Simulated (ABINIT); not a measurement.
# A GW chain in ABINIT: WO3 (Pm-3m), part 3 of 3

How does a plane-wave GW calculation on WO3 (Pm-3m) run from the first input to the gap?

ABINIT 10.8.3; LDA and many-body steps on it, plane waves. Known limits of the many-body steps: not at the basis limit; no spin-orbit coupling; coarse k mesh.

So far. Step 4 (Empty states on the mesh, 4×4×4 mesh, 213 bands): On this mesh the gap is 0.538 eV. Step 5 (Screening, 4×4×4 mesh, 205 bands, screening to 179.6 eV): Local fields lower ε∞ by 4 %. On a Γ-centred mesh this coarse the value itself is usually too large, while a short band sum pulls it down.

### 6. Self-energy, 4×4×4 mesh, 205 bands, screening to 179.6 eV

The self-energy is evaluated for the states that the input lists, and the levels follow from it, in one-shot runs by the linearised quasiparticle equation.

This step: G0W0 on LDA, plane waves, norm-conserving pseudopotentials.

Contents of run.abi:

```
acell 3*1.0 Angstrom
rprim 
  3.806204750000 0.000000000000 0.000000000000
  0.000000000000 3.806204750000 0.000000000000
  0.000000000000 0.000000000000 3.806204750000
ntypat 2
znucl 74 8
natom 4
typat 1 2 2 2
xred 
  0.000000000000 0.000000000000 0.000000000000
  0.000000000000 0.000000000000 0.500000000000
  0.000000000000 0.500000000000 0.000000000000
  0.500000000000 0.000000000000 0.000000000000
pp_dirpath "pseudos"
pseudos "W.upf, O.upf"
ecut 36
ngkpt 4 4 4
nshiftk 1
shiftk 0 0 0
kptopt 1
chksymbreak 0
istwfk *1
occopt 1
irdwfk 1
optdriver 4
nband 205
gwcalctyp 0
ecutsigx 36
symsigma 1
nkptgw 10
kptgw 
  0.0000000000 0.0000000000 0.0000000000
  0.2500000000 0.0000000000 0.0000000000
  0.5000000000 0.0000000000 0.0000000000
  0.2500000000 0.2500000000 0.0000000000
  0.5000000000 0.2500000000 0.0000000000
  0.5000000000 0.5000000000 0.0000000000
  0.2500000000 0.2500000000 0.2500000000
  0.5000000000 0.2500000000 0.2500000000
  0.5000000000 0.5000000000 0.2500000000
  0.5000000000 0.5000000000 0.5000000000
bdgw 
  8 25
  8 25
  8 25
  8 25
  8 25
  8 25
  8 25
  8 25
  8 25
  8 25
ecuteps 6.6
irdscr 1
ppmodel 1
indata_prefix "in"
outdata_prefix "out"
tmpdata_prefix "tmp"
```

Command:

```console
$ OMP_NUM_THREADS=1 mpirun -n 4 abinit run.abi > log
```

Numbers of over 12 decimals in the logs are rounded to 6 here.

The log of the run:

```text
.Version 10.8.3 of ABINIT. v10.8.2 released Aug 2026.

 Symmetries : space group Pm -3 m (#221); Bravais cP (primitive cubic)
[... echo of the input left out ...]
== DATASET  1 ==================================================================
-   mpi_nproc: 4, omp_nthreads: 1 (-1 if OMP is not activated)

--- !DatasetInfo
iteration_state: {dtset: 1, }
dimensions: {natom: 4, nkpt: 10, mband: 205, nsppol: 1, nspinor: 1, nspden: 1, mpw: 3887, }
cutoff_energies: {ecut:  36.0, pawecutdg:  -1.0, }
electrons: {nelect:   3.20000000E+01, charge:   0.00000000E+00, occopt:   1.00000000E+00, tsmear:   1.00000000E-02, }

 SIGMA: Calculation of the GW corrections

 Based on a program developped by R.W. Godby, V. Olevano, G. Onida, and L. Reining.
 Incorporated in ABINIT by V. Olevano, G.-M. Rignanese, and M. Torrent.
.Using double precision arithmetic ; gwpc =  8

[... cell and pseudopotentials left out ...]
--------------------------------------------------------------------------------

 ==== K-mesh for the wavefunctions ====
 Number of points in the irreducible wedge :    10
[... list of points left out ...]
 Together with 48 symmetry operations and time-reversal symmetry
 yields    64 points in the full Brillouin Zone.

 ==== Q-mesh for screening function ====
 Number of points in the irreducible wedge :    10
[... list of points left out ...]
 Together with 48 symmetry operations and time-reversal symmetry
 yields    64 points in the full Brillouin Zone.

 vcoul_init : cutoff-mode = AUXILIARY_FUNCTION
 q-points for optical limit:   1
     1)      0.000010    0.000020    0.000030
 setmesh: FFT mesh size selected  =    40x   40x   40
          total number of points  =        64000

 Number of electrons calculated from density =   32.0000; Expected =   32.0000
 average of density, n =  0.085996
 r_s =    1.4054
 omega_plasma =   28.2875 [eV]

 === KS Band Gaps ===
  >>>> For spin  1
   Minimum direct gap =   1.6020 [eV], located at k-point      :   0.0000  0.0000  0.0000
   Fundamental gap    =   0.5376 [eV], Top of valence bands at :   0.5000  0.5000  0.5000
                                       Bottom of conduction at :   0.0000  0.0000  0.0000
 SIGMA fundamental parameters:
 PLASMON POLE MODEL  1
 number of plane-waves for SigmaX                 3887
 number of plane-waves for SigmaC and W            305
 number of plane-waves for wavefunctions          3887
 number of bands                                   205
 number of independent spin polarizations            1
 number of spinorial components                      1
 number of k-points in IBZ                          10
 number of q-points in IBZ                          10
 number of symmetry operations                      48
 number of k-points in BZ                           64
 number of q-points in BZ                           64
 number of frequencies for dSigma/dE                 9
 frequency step for dSigma/dE [eV]                0.25
 number of omega for Sigma on real axis              0
 max omega for Sigma on real axis  [eV]           0.00
 zcut for avoiding poles [eV]                     0.10

 EPSILON^-1 parameters (SCR file):
 dimension of the eps^-1 matrix on file            305
 dimension of the eps^-1 matrix used               305
 number of plane-waves for wavefunctions          3887
 number of bands                                   205
 number of q-points in IBZ                          10
 number of frequencies                               2
 number of real frequencies                          1
 number of imag frequencies                          1

 matrix elements of self-energy operator (all in [eV])

 Perturbative Calculation

--- !SelfEnergy_ee
iteration_state: {dtset: 1, }
kpoint     : [   0.000,    0.000,    0.000, ]
spin       : 1
KS_gap     :    1.602
QP_gap     :    2.542
Delta_QP_KS:    0.940
data: !SigmaeeData |
     Band     E0 <VxcDFT>   SigX SigC(E0)      Z dSigC/dE  Sig(E)    E-E0       E
        8   0.335 -18.763 -24.490   5.194   0.743  -0.346 -19.159  -0.396  -0.061
        9   0.335 -18.763 -24.490   5.194   0.743  -0.346 -19.159  -0.396  -0.061
       10   0.335 -18.763 -24.490   5.194   0.743  -0.346 -19.159  -0.396  -0.061
       11   2.291 -19.276 -24.331   4.827   0.738  -0.355 -19.444  -0.168   2.123
       12   2.291 -19.276 -24.331   4.827   0.738  -0.355 -19.444  -0.168   2.123
       13   2.291 -19.276 -24.331   4.827   0.738  -0.355 -19.444  -0.168   2.123
       14   2.405 -20.293 -25.248   4.708   0.752  -0.330 -20.479  -0.186   2.219
       15   2.405 -20.293 -25.248   4.708   0.752  -0.330 -20.479  -0.186   2.219
       16   2.405 -20.293 -25.248   4.708   0.752  -0.330 -20.479  -0.186   2.219
       17   4.007 -16.564 -11.423  -4.199   0.802  -0.247 -15.809   0.755   4.762
[...]
--- !SelfEnergy_ee
iteration_state: {dtset: 1, }
kpoint     : [   0.250,    0.000,    0.000, ]
spin       : 1
KS_gap     :    1.659
QP_gap     :    2.596
Delta_QP_KS:    0.938
data: !SigmaeeData |
     Band     E0 <VxcDFT>   SigX SigC(E0)      Z dSigC/dE  Sig(E)    E-E0       E
[...]
--- !SelfEnergy_ee
iteration_state: {dtset: 1, }
kpoint     : [   0.500,    0.000,    0.000, ]
spin       : 1
KS_gap     :    1.677
QP_gap     :    2.617
Delta_QP_KS:    0.941
data: !SigmaeeData |
     Band     E0 <VxcDFT>   SigX SigC(E0)      Z dSigC/dE  Sig(E)    E-E0       E
[...]
--- !SelfEnergy_ee
iteration_state: {dtset: 1, }
kpoint     : [   0.250,    0.250,    0.000, ]
spin       : 1
KS_gap     :    3.244
QP_gap     :    4.184
Delta_QP_KS:    0.940
data: !SigmaeeData |
     Band     E0 <VxcDFT>   SigX SigC(E0)      Z dSigC/dE  Sig(E)    E-E0       E
[...]
--- !SelfEnergy_ee
iteration_state: {dtset: 1, }
kpoint     : [   0.500,    0.250,    0.000, ]
spin       : 1
KS_gap     :    3.176
QP_gap     :    4.121
Delta_QP_KS:    0.945
data: !SigmaeeData |
     Band     E0 <VxcDFT>   SigX SigC(E0)      Z dSigC/dE  Sig(E)    E-E0       E
[...]
--- !SelfEnergy_ee
iteration_state: {dtset: 1, }
kpoint     : [   0.500,    0.500,    0.000, ]
spin       : 1
KS_gap     :    4.095
QP_gap     :    5.109
Delta_QP_KS:    1.014
data: !SigmaeeData |
     Band     E0 <VxcDFT>   SigX SigC(E0)      Z dSigC/dE  Sig(E)    E-E0       E
[...]
--- !SelfEnergy_ee
iteration_state: {dtset: 1, }
kpoint     : [   0.250,    0.250,    0.250, ]
spin       : 1
KS_gap     :    3.869
QP_gap     :    4.826
Delta_QP_KS:    0.957
data: !SigmaeeData |
     Band     E0 <VxcDFT>   SigX SigC(E0)      Z dSigC/dE  Sig(E)    E-E0       E
[...]
--- !SelfEnergy_ee
iteration_state: {dtset: 1, }
kpoint     : [   0.500,    0.250,    0.250, ]
spin       : 1
KS_gap     :    3.923
QP_gap     :    4.905
Delta_QP_KS:    0.982
data: !SigmaeeData |
     Band     E0 <VxcDFT>   SigX SigC(E0)      Z dSigC/dE  Sig(E)    E-E0       E
[...]
--- !SelfEnergy_ee
iteration_state: {dtset: 1, }
kpoint     : [   0.500,    0.500,    0.250, ]
spin       : 1
KS_gap     :    4.615
QP_gap     :    5.636
Delta_QP_KS:    1.021
data: !SigmaeeData |
     Band     E0 <VxcDFT>   SigX SigC(E0)      Z dSigC/dE  Sig(E)    E-E0       E
[...]
--- !SelfEnergy_ee
iteration_state: {dtset: 1, }
kpoint     : [   0.500,    0.500,    0.500, ]
spin       : 1
KS_gap     :    5.462
QP_gap     :    6.520
Delta_QP_KS:    1.058
data: !SigmaeeData |
     Band     E0 <VxcDFT>   SigX SigC(E0)      Z dSigC/dE  Sig(E)    E-E0       E
[...]
21  15.953 -22.133 -13.927  -6.608   0.689  -0.452 -21.033   1.100  17.053
       22  15.953 -22.133 -13.927  -6.608   0.689  -0.452 -21.033   1.100  17.053
       23  17.140 -11.596  -5.397  -5.544   0.811  -0.233 -11.064   0.532  17.672
       24  17.140 -11.596  -5.397  -5.544   0.811  -0.233 -11.064   0.532  17.672
       25  17.140 -11.596  -5.397  -5.544   0.811  -0.233 -11.064   0.532  17.672

 New Fermi energy :        1.493745E-01 Ha ,    4.064688E+00 eV

 === QP Band Gaps ===
  >>>> For spin  1
   Minimum direct gap =   2.5425 [eV], located at k-point      :   0.0000  0.0000  0.0000
   Fundamental gap    =   1.3938 [eV], Top of valence bands at :   0.5000  0.5000  0.5000
                                       Bottom of conduction at :   0.0000  0.0000  0.0000

== END DATASET(S) ==============================================================
================================================================================

 -outvars: echo values of variables after computation  --------
           etotal      0.0000000000E+00
            nband         205
             nkpt          10
          spgroup         221
 [... the other variables as echoed above ...]

 Calculation completed.
```

The job ended after 14 min (4 MPI ranks of Arm Neoverse V2, shared host; peak memory 1.7 GiB).

Numbers from this step:

```
G0W0 gap on the mesh                         : 1.394 eV
starting gap on the mesh                     : 0.5376 eV
k of the valence top                         : 0.5, 0.5, 0.5
k of the conduction bottom                   : 0, 0, 0
Z at the valence top                         : 0.742
Z at the conduction bottom                   : 0.802
least direct G0W0 gap on the computed points : 2.543 eV
```

The gap on the mesh goes from 0.54 eV to 1.39 eV, a correction of +0.86 eV.

Limits: finite bands, cutoff and mesh; no spin-orbit coupling; coarse k mesh. v1 is the top filled band, c1 the lowest empty one. Levels before and after the correction, in eV, zero at the valence-band top of each column:

```
           conduction bottom  valence top
Kohn-Sham               0.54         0.00
     G0W0               1.39         0.00
```

```
                         level  energy (eV)
Kohn-Sham              Γ v3-v1       -1.064
Kohn-Sham              Γ c1-c3        0.538
Kohn-Sham  (0.5 0.5 0.5) v3-v1        0.000
Kohn-Sham  (0.5 0.5 0.5) c1-c3        5.462
     G0W0              Γ v3-v1       -1.149
     G0W0              Γ c1-c3        1.394
     G0W0  (0.5 0.5 0.5) v3-v1        0.000
     G0W0  (0.5 0.5 0.5) c1-c3        6.520
```

### 7. Where the time went

Times are wall times on 4 MPI ranks of Arm Neoverse V2, shared host, good to a factor of about two.

```
                          step     time  share  memory (GiB)
                  ground state     18 s    2 %          0.31
bands along the symmetry lines     20 s    2 %          0.33
      empty states on the mesh    2 min   11 %           3.4
                     screening  1.9 min   10 %           1.4
                   self-energy   14 min   75 %           1.7
```

### 8. Outcome

* LDA gap: 0.54 eV, indirect
* G0W0 gap on the mesh: 1.39 eV
* GW settings: 4×4×4 mesh, 205 bands, screening to 179.6 eV, Godby-Needs plasmon pole
* known limits: not at the basis limit; no spin-orbit coupling; coarse k mesh

G0W0 moves the gap on the mesh from 0.54 eV to 1.39 eV (+0.86 eV), with Z of 0.74 and 0.80 at the edges. Local fields lower the RPA ε∞ on this mesh from 17.27 to 16.54; a Γ-centred mesh this coarse tends to raise both, most where the direct gap is narrow, while a short band sum lowers them. The dearest step here is «self-energy». Bands and cutoff are finite, so the gap is not at the basis limit. The miss can reach some tenths of an eV and take either sign; the mesh is an error of its own. The 4×4×4 mesh is coarse for this cell, which bears on the long-range parts of exchange and screening. The many-body steps are scalar-relativistic: spin-orbit coupling is not in them.

[Paths, hosts, dates, memory and timing lines, banners, echoed tables and standing remarks are left out of the program output.]

[Logs are printed without paths, hosts, clocks, repeated set-up lines and the standing remarks that a program may print on its own settings, such as how far it seeks lower states.]

[Runs of the session that timed out or met a known fault of the program may be left out.]

[Hosts, paths, dates, database ids (printed as entryN), source tags and the programs' standing remarks are cut or masked in the printed files.]

[G0W0 gaps are taken among the corrected bands and points alone; a level outside them can change the order at an edge.]

[Where the unnamed code stands beside ABINIT at settings called matched, ABINIT's density can come from a denser mesh and the files from another edition; pairs whose starting gaps differed by over 0.03 eV were left out, so agreement reads better than it is.]
